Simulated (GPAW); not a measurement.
Entries from a set of simulations; values are calculated unless marked as measured.

```cif
data_ks3br
_symmetry_space_group_name_H-M 'R3m:H'
_symmetry_Int_Tables_number 160
_cell_length_a 7.1369
_cell_length_b 7.1369
_cell_length_c 9.4005
_cell_angle_alpha 90.000
_cell_angle_beta 90.000
_cell_angle_gamma 120.000
_cell_volume 414.67
loop_
_atom_site_label
_atom_site_type_symbol
_atom_site_symmetry_multiplicity
_atom_site_Wyckoff_symbol
_atom_site_fract_x
_atom_site_fract_y
_atom_site_fract_z
_atom_site_occupancy
Br1 Br 3 a 0.33333 0.66667 0.24786 1
K1 K 3 a 0.33333 0.66667 0.57339 1
S1 S 9 b 0.43249 0.86497 0.87902 1
_calc_subject 'Dielectric function and optical constants of KS3Br (model structure)'
_calc_method 'DFT, LDA, plane-wave PAW (GPAW data sets), scalar-relativistic, RPA, optical limit (and 2 further levels or steps)'
_calc_program 'GPAW 26.7.0'
_calc_settings_of_one_run 'response mesh 6×6×6, line width 0.2 eV, local field cutoff 50 eV, cutoff 400 eV, RPA kernel, geometry relaxed'
_calc_cost '3 runs, 2.1 min in all on 1 thread of Arm Neoverse V1, shared host (the runs of this entry)'
_calc_notes 'The structure was built from a prototype and need not be the compound’s stable phase. Excitons and phonon-assisted transitions are missing; LDA gaps are as a rule too small, which pulls the onset down and ε∞ up. Distinct maxima of Im ε, read by a parabola through the highest points, lie at 3.78 eV (8.7), 7.04 eV (3.2) and 10.01 eV (2.7) for E ∥ x.'
_calc_electronic_dielectric_constant_eps_infinity_mean_over_x_y_and_z_by_symmetry_where_fewer_were_run_rpa '4.89'
_calc_main_peak_of_im_epsilon_first_axis '3.78 eV'
```

[Machine, clock and banner lines and Python warnings are left out of the logs.]

[Logs are printed without paths, hosts, clocks, repeated set-up lines and the standing remarks that a program may print on its own settings, such as how far it seeks lower states.]

[Hosts, paths, dates, database ids (printed as entryN), source tags and the programs' standing remarks are cut or masked in the printed files.]
